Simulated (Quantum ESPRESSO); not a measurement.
# Phonon transport in SrCl2 (Fm-3m) with pw.x and phono3py, part 3 of 5

Aim: the lattice thermal conductivity of SrCl2, from forces on displaced supercells.

Measurements to reproduce:
- thermal conductivity 2.3 W/m/K near room temperature (given in “Predicting the lattice thermal conductivity of solids by solving the Boltzmann transport equation: AFLOW - AAPL an automated, accurate and efficient framework”, 2017, arXiv:1611.05481)

Quantum ESPRESSO 7.5; DFT LDA, scalar-relativistic, plane waves, GBRV ultrasoft pseudopotentials.

So far. Step 2 (A first coarse run): The start is under -2.9 GPa at this level and looks like an insulator or semiconductor on this mesh. Step 3 (Finding the static equilibrium): After the last step pw.x solved the final cell once more on a basis chosen for it, which moves the energy without moving the atoms. The relaxed cell has a = 6.799 Å (conventional setting).

### Step 4. Self-consistent run

A tight ground state at this cell gives the energy of this member; its pressure is the stress at this cutoff, which can carry an offset from the finite basis.

The input, scf.in:

```
&CONTROL
  calculation = 'scf'
  prefix      = 'x'
  outdir      = './tmp'
  pseudo_dir  = './pseudo'
  tprnfor     = .true.
  tstress     = .true.
/
&SYSTEM
  ibrav       = 0
  nat         = 3
  ntyp        = 2
  ecutwfc     = 40.0
  ecutrho     = 240.0
  occupations = 'fixed'
  nbnd        = 14
/
&ELECTRONS
  conv_thr         = 1.0d-12
  mixing_beta      = 0.7
  electron_maxstep = 100
/
ATOMIC_SPECIES
 Sr     87.6200  Sr.upf
 Cl     35.4500  Cl.upf
CELL_PARAMETERS angstrom
     0.000000000    3.399473373    3.399473373
     3.399473373    0.000000000    3.399473373
     3.399473373    3.399473373    0.000000000
ATOMIC_POSITIONS crystal
 Sr     0.000000000   0.000000000   0.000000000
 Cl     0.250000000   0.250000000   0.250000000
 Cl     0.750000000   0.750000000   0.750000000
K_POINTS automatic
 8 8 8 0 0 0
```

Run with:

```console
$ OMP_NUM_THREADS=1 mpirun -n 8 pw.x -nk 8 -in scf.in > scf.out
```

The program printed:

```text
[banner, memory and clock lines left out]
Program PWSCF v.7.5

     Message from routine setup:
     using ibrav=0 with symmetry is DISCOURAGED, use correct ibrav instead

     G-vector sticks info

     bravais-lattice index     =            0
     lattice parameter (alat)  =       9.0850  a.u.
     unit-cell volume          =     530.2266 (a.u.)^3
     number of atoms/cell      =            3
     number of atomic types    =            2
     number of electrons       =        24.00
     number of Kohn-Sham states=           14
     kinetic-energy cutoff     =      40.0000  Ry
     charge density cutoff     =     240.0000  Ry
     scf convergence threshold =      1.0E-12
     mixing beta               =       0.7000
     number of iterations used =            8  plain     mixing
     Exchange-correlation=  SLA  PZ   NOGX NOGC
                           (   1   1   0   0   0   0   0)

     celldm(1)=   9.085012  celldm(2)=   0.000000  celldm(3)=   0.000000
     celldm(4)=   0.000000  celldm(5)=   0.000000  celldm(6)=   0.000000

     crystal axes: (cart. coord. in units of alat)
               a(1) = (   0.000000   0.707107   0.707107 )
               a(2) = (   0.707107   0.000000   0.707107 )
               a(3) = (   0.707107   0.707107   0.000000 )

     reciprocal axes: (cart. coord. in units 2 pi/alat)
               b(1) = ( -0.707107  0.707107  0.707107 )
               b(2) = (  0.707107 -0.707107  0.707107 )
               b(3) = (  0.707107  0.707107 -0.707107 )

     PseudoPot. # 1 for Sr read from file:
     ./pseudo/Sr.upf
     Pseudo is Ultrasoft + core correction, Zval = 10.0
     Using radial grid of  883 points,  6 beta functions with:
                l(1) =   0
                l(2) =   0
                l(3) =   1
                l(4) =   1
                l(5) =   2
                l(6) =   2
     Q(r) pseudized with  6 coefficients,  rinner =    1.400   1.400   1.400
                                                       1.400   1.400

     PseudoPot. # 2 for Cl read from file:
     ./pseudo/Cl.upf
     Pseudo is Ultrasoft + core correction, Zval =  7.0
     Using radial grid of  909 points,  6 beta functions with:
                l(1) =   0
                l(2) =   0
                l(3) =   1
                l(4) =   1
                l(5) =   2
                l(6) =   2
     Q(r) pseudized with  8 coefficients,  rinner =    1.300   1.300   1.300
                                                       1.300   1.300

     atomic species   valence    mass     pseudopotential
     Sr               10.00    87.62000     Sr( 1.00)
     Cl                7.00    35.45000     Cl( 1.00)

     48 Sym. Ops., with inversion, found

   Cartesian axes

     site n.     atom                  positions (alat units)
         1        Sr     tau(   1) = (   0.0000000   0.0000000   0.0000000  )
         2        Cl     tau(   2) = (   0.3535534   0.3535534   0.3535534  )
         3        Cl     tau(   3) = (   1.0606602   1.0606602   1.0606602  )

     number of k points=    29
                       cart. coord. in units 2pi/alat
        k(    1) = (   0.0000000   0.0000000   0.0000000), wk =   0.0039062
        k(    2) = (   0.0883883   0.0883883  -0.0883883), wk =   0.0312500
        k(    3) = (   0.1767767   0.1767767  -0.1767767), wk =   0.0312500
        k(    4) = (   0.2651650   0.2651650  -0.2651650), wk =   0.0312500
        k(    5) = (  -0.3535534  -0.3535534   0.3535534), wk =   0.0156250
        k(    6) = (   0.1767767   0.0000000   0.0000000), wk =   0.0234375
        k(    7) = (   0.2651650   0.0883883  -0.0883883), wk =   0.0937500
        k(    8) = (   0.3535534   0.1767767  -0.1767767), wk =   0.0937500
        k(    9) = (  -0.2651650  -0.4419417   0.4419417), wk =   0.0937500
        k(   10) = (  -0.1767767  -0.3535534   0.3535534), wk =   0.0937500
        k(   11) = (  -0.0883883  -0.2651650   0.2651650), wk =   0.0937500
        k(   12) = (   0.0000000  -0.1767767   0.1767767), wk =   0.0468750
        k(   13) = (   0.3535534   0.0000000   0.0000000), wk =   0.0234375
        k(   14) = (   0.4419417   0.0883883  -0.0883883), wk =   0.0937500
        k(   15) = (  -0.1767767  -0.5303301   0.5303301), wk =   0.0937500
        k(   16) = (  -0.0883883  -0.4419417   0.4419417), wk =   0.0937500
[...]
k(   22) = (   0.3535534   0.1767767   0.0000000), wk =   0.0937500
        k(   23) = (  -0.2651650  -0.4419417   0.6187184), wk =   0.1875000
        k(   24) = (  -0.1767767  -0.3535534   0.5303301), wk =   0.0937500
        k(   25) = (  -0.1767767  -0.5303301   0.7071068), wk =   0.0937500
        k(   26) = (  -0.0883883  -0.4419417   0.6187184), wk =   0.1875000
        k(   27) = (   0.0000000  -0.3535534   0.5303301), wk =   0.0937500
        k(   28) = (  -0.7071068   0.1767767  -0.0000000), wk =   0.0468750
        k(   29) = (  -0.7071068   0.3535534   0.0000000), wk =   0.0234375

     Dense  grid:    33319 G-vectors     FFT dimensions: (  45,  45,  45)

     Smooth grid:    18149 G-vectors     FFT dimensions: (  40,  40,  40)

     Check: negative core charge=   -0.000003

     Initial potential from superposition of free atoms

     starting charge      23.9729, renormalised to      24.0000

     negative rho (up, down):  9.203E-02 0.000E+00
     Starting wfcs are   21 randomized atomic wfcs

     per-process dynamical memory:    36.8 Mb

     Self-consistent Calculation

     iteration #  1     ecut=    40.00 Ry     beta= 0.70
     Davidson diagonalization with overlap
     ethr =  1.00E-02,  avg # of iterations =  3.7

     Threshold (ethr) on eigenvalues was too large:
     Diagonalizing with lowered threshold

     Davidson diagonalization with overlap
     ethr =  5.16E-04,  avg # of iterations =  1.5

     negative rho (up, down):  9.387E-02 0.000E+00

     total energy              =    -137.30539047 Ry
     estimated scf accuracy    <       0.11695474 Ry

     iteration #  2     ecut=    40.00 Ry     beta= 0.70
     Davidson diagonalization with overlap
     ethr =  4.87E-04,  avg # of iterations =  3.1

     negative rho (up, down):  9.367E-02 0.000E+00

     total energy              =    -137.34183002 Ry
     estimated scf accuracy    <       0.02845533 Ry

     iteration #  3     ecut=    40.00 Ry     beta= 0.70
     Davidson diagonalization with overlap
     ethr =  1.19E-04,  avg # of iterations =  2.4

     negative rho (up, down):  9.383E-02 0.000E+00

     total energy              =    -137.34648073 Ry
     estimated scf accuracy    <       0.00057809 Ry

     iteration #  4     ecut=    40.00 Ry     beta= 0.70
[...]
negative rho (up, down):  9.376E-02 0.000E+00

     total energy              =    -137.34669070 Ry
     estimated scf accuracy    <       0.00000176 Ry

     iteration #  7     ecut=    40.00 Ry     beta= 0.70
     Davidson diagonalization with overlap
     ethr =  7.33E-09,  avg # of iterations =  2.9

     negative rho (up, down):  9.375E-02 0.000E+00

     total energy              =    -137.34669102 Ry
     estimated scf accuracy    <       0.00000012 Ry

     iteration #  8     ecut=    40.00 Ry     beta= 0.70
     Davidson diagonalization with overlap
     ethr =  4.95E-10,  avg # of iterations =  3.8

     negative rho (up, down):  9.374E-02 0.000E+00

     total energy              =    -137.34669104 Ry
     estimated scf accuracy    <       0.00000002 Ry

     iteration #  9     ecut=    40.00 Ry     beta= 0.70
     Davidson diagonalization with overlap
     ethr =  1.03E-10,  avg # of iterations =  2.7

     negative rho (up, down):  9.374E-02 0.000E+00

     total energy              =    -137.34669105 Ry
     estimated scf accuracy    <          1.5E-09 Ry

     iteration # 10     ecut=    40.00 Ry     beta= 0.70
     Davidson diagonalization with overlap
     ethr =  6.15E-12,  avg # of iterations =  2.8

     negative rho (up, down):  9.375E-02 0.000E+00

     total energy              =    -137.34669105 Ry
     estimated scf accuracy    <          5.5E-10 Ry

     iteration # 11     ecut=    40.00 Ry     beta= 0.70
     Davidson diagonalization with overlap
     ethr =  2.27E-12,  avg # of iterations =  2.1

     negative rho (up, down):  9.375E-02 0.000E+00

     End of self-consistent calculation

          k = 0.0000 0.0000 0.0000 (  2229 PWs)   bands (ev):

   -28.7995 -10.8704 -10.8704 -10.8704  -9.8140  -8.7629   1.2240   1.2240
     1.2240   3.3165   3.3165   3.3165   8.8671   9.4710

          k = 0.0884 0.0884-0.0884 (  2241 PWs)   bands (ev):

   -28.7987 -10.9805 -10.8737 -10.8737  -9.6592  -8.8057   1.2911   1.2911
     1.3591   3.0946   3.2117   3.2117   9.2528   9.6262

          k = 0.1768 0.1768-0.1768 (  2256 PWs)   bands (ev):

   -28.7968 -11.1688 -10.8815 -10.8815  -9.3999  -8.8643   1.4731   1.4731
     1.6767   2.6281   2.9564   2.9564   9.9458  10.0071

          k = 0.2652 0.2652-0.2652 (  2253 PWs)   bands (ev):

   -28.7948 -11.3043 -10.8893 -10.8893  -9.3172  -8.7879   1.7081   1.7081
     1.9604   2.2406   2.6688   2.6688  10.1559  10.1559

          k =-0.3536-0.3536 0.3536 (  2276 PWs)   bands (ev):

   -28.7940 -11.3514 -10.8925 -10.8925  -9.3300  -8.7149   1.8458   1.8458
     1.9867   2.1763   2.5146   2.5146  10.2022  10.2022

          k = 0.1768 0.0000 0.0000 (  2249 PWs)   bands (ev):

   -28.7985 -11.0073 -10.8783 -10.8783  -9.6066  -8.8233   1.2613   1.2613
     1.5155   2.7539   3.3287   3.3287   9.2903   9.7230

          k = 0.2652 0.0884-0.0884 (  2250 PWs)   bands (ev):

   -28.7969 -11.1493 -10.8951 -10.8870  -9.3718  -8.8921   1.3574   1.3692
     1.8738   2.2522   3.1945   3.2316   9.7153   9.9869

          k = 0.3536 0.1768-0.1768 (  2255 PWs)   bands (ev):

   -28.7949 -11.2722 -10.9296 -10.8948  -9.2257  -8.8644   1.5342   1.5448
     1.8237   2.2988   2.9272   2.9747   9.8260  10.2019

          k =-0.2652-0.4419 0.4419 (  2272 PWs)   bands (ev):

   -28.7937 -11.3267 -10.9613 -10.8971  -9.2334  -8.7573   1.5387   1.6933
     1.7776   2.5662   2.6463   2.7869   9.9064  10.3137

          k =-0.1768-0.3536 0.3536 (  2266 PWs)   bands (ev):

   -28.7940 -11.3088 -10.9661 -10.8925  -9.2258  -8.7855   1.4293   1.8348
     1.9288   2.3866   2.4130   3.0206   9.8837  10.2996

          k =-0.0884-0.2652 0.2652 (  2259 PWs)   bands (ev):

   -28.7956 -11.2242 -10.9392 -10.8838  -9.2525  -8.8915   1.3351   1.7246
     2.0241   2.1883   2.5946   3.2505   9.8342  10.1463

          k = 0.0000-0.1768 0.1768 (  2255 PWs)   bands (ev):

   -28.7975 -11.0916 -10.8986 -10.8760  -9.4679  -8.8617   1.2730   1.4568
     1.6261   2.6743   2.9271   3.3424   9.6669   9.7994

          k = 0.3536 0.0000 0.0000 (  2269 PWs)   bands (ev):

   -28.7959 -11.2327 -10.8971 -10.8971  -9.2015  -8.9624   1.3703   1.3703
     1.6903   2.2895   3.3243   3.3243   9.4654  10.3427

          k = 0.4419 0.0884-0.0884 (  2273 PWs)   bands (ev):

   -28.7943 -11.3141 -10.9380 -10.9058  -9.0517  -8.9684   1.2552   1.4648
     1.4847   2.7615   3.2017   3.2095   9.3629  10.7457

          k =-0.1768-0.5303 0.5303 (  2280 PWs)   bands (ev):

   -28.7931 -11.3214 -11.0324 -10.9081  -9.0682  -8.8327   1.0457   1.5240
     1.6733   2.9060   3.0324   3.1448   9.4633  10.6240

          k =-0.0884-0.4419 0.4419 (  2273 PWs)   bands (ev):

   -28.7930 -11.2599 -11.1187 -10.9026  -9.0481  -8.8319   1.0672   1.5575
     1.9228   2.5095   2.8395   3.3431   9.5979  10.5958

          k = 0.0000-0.3536 0.3536 (  2269 PWs)   bands (ev):

[...]
k = 0.5303-0.0000 0.0000 (  2269 PWs)   bands (ev):

[...]
k =-0.0884-0.6187 0.6187 (  2272 PWs)   bands (ev):

[...]
k = 0.0000-0.5303 0.5303 (  2273 PWs)   bands (ev):

[...]
k =-0.7071 0.0000 0.0000 (  2272 PWs)   bands (ev):

[...]
k = 0.3536 0.1768 0.0000 (  2267 PWs)   bands (ev):

   -28.7953 -11.2377 -10.9479 -10.8919  -9.1613  -8.9494   1.3167   1.5963
[...]
k =-0.2652-0.4419 0.6187 (  2272 PWs)   bands (ev):

   -28.7937 -11.2831 -11.0283 -10.9006  -9.0804  -8.8804   1.3071   1.4180
[...]
k =-0.1768-0.3536 0.5303 (  2270 PWs)   bands (ev):

   -28.7931 -11.2892 -11.0713 -10.9046  -9.0956  -8.8031   1.2634   1.3420
[...]
k =-0.1768-0.5303 0.7071 (  2270 PWs)   bands (ev):

   -28.7931 -11.3469 -10.9975 -10.9142  -9.0307  -8.8723   0.9412   1.3829
     1.7221   2.9289   3.1826   3.3111   9.2777  10.6374

          k =-0.0884-0.4419 0.6187 (  2261 PWs)   bands (ev):

   -28.7924 -11.2978 -11.1114 -10.9174  -8.9896  -8.8339   0.8725   1.2989
     1.9781   2.6211   3.2422   3.4496   9.4679  10.6561

          k = 0.0000-0.3536 0.5303 (  2268 PWs)   bands (ev):

   -28.7927 -11.2266 -11.1731 -10.9110  -8.9437  -8.9012   1.0306   1.2750
     2.2481   2.2699   3.1013   3.4267   9.5985  10.5206

          k =-0.7071 0.1768-0.0000 (  2260 PWs)   bands (ev):

   -28.7921 -11.3856 -11.0182 -10.9240  -9.0626  -8.7541   0.6338   1.4172
     1.7856   2.9258   3.2588   3.6405   9.1106  10.7488

          k =-0.7071 0.3536 0.0000 (  2268 PWs)   bands (ev):

   -28.7922 -11.2163 -11.2163 -10.9244  -8.8936  -8.8936   0.8625   1.1456
     2.3120   2.3120   3.3176   3.5722   9.6170  10.5282

     highest occupied, lowest unoccupied level (ev):     3.6928    8.7934

!    total energy              =    -137.34669105 Ry
     estimated scf accuracy    <          8.9E-13 Ry

     The total energy is the sum of the following terms:
     one-electron contribution =     -25.73562832 Ry
     hartree contribution      =      22.01965377 Ry
     xc contribution           =     -37.18579275 Ry
     ewald contribution        =     -96.44492375 Ry

     convergence has been achieved in  11 iterations

     negative rho (up, down):  9.375E-02 0.000E+00

     Forces acting on atoms (cartesian axes, Ry/au):

     atom    1 type  1   force =    -0.00000000    0.00000000    0.00000000
     atom    2 type  2   force =     0.00000000   -0.00000000   -0.00000000
     atom    3 type  2   force =     0.00000000   -0.00000000    0.00000000

     Total force =     0.000000     Total SCF correction =     0.000000

     Computing stress (Cartesian axis) and pressure

     negative rho (up, down):  9.375E-02 0.000E+00
          total   stress  (Ry/bohr**3)                   (kbar)     P=       -0.05
  -0.00000032   0.00000000   0.00000000           -0.05        0.00        0.00
   0.00000000  -0.00000032   0.00000000            0.00       -0.05        0.00
   0.00000000   0.00000000  -0.00000032            0.00        0.00       -0.05

     XML data file, charge density, pseudopotentials, collected wavefunctions
```

Wall time 4.9 s (8 MPI ranks of Arm Neoverse V2, shared host); 38 s of CPU time.

On a basis chosen for the relaxed cell the pressure is -0.005 GPa, small enough for phonons.

(Part 3 of 5 ends here.)

[Logs are printed without paths, hosts, clocks, repeated set-up lines and the standing remarks that a program may print on its own settings, such as how far it seeks lower states.]

[Hosts, paths, dates, database ids (printed as entryN), source tags and the programs' standing remarks are cut or masked in the printed files.]

[A step with changed settings may run another functional than the one named; its input shows which.]

[Of the runs on displaced cells, only some may be shown.]
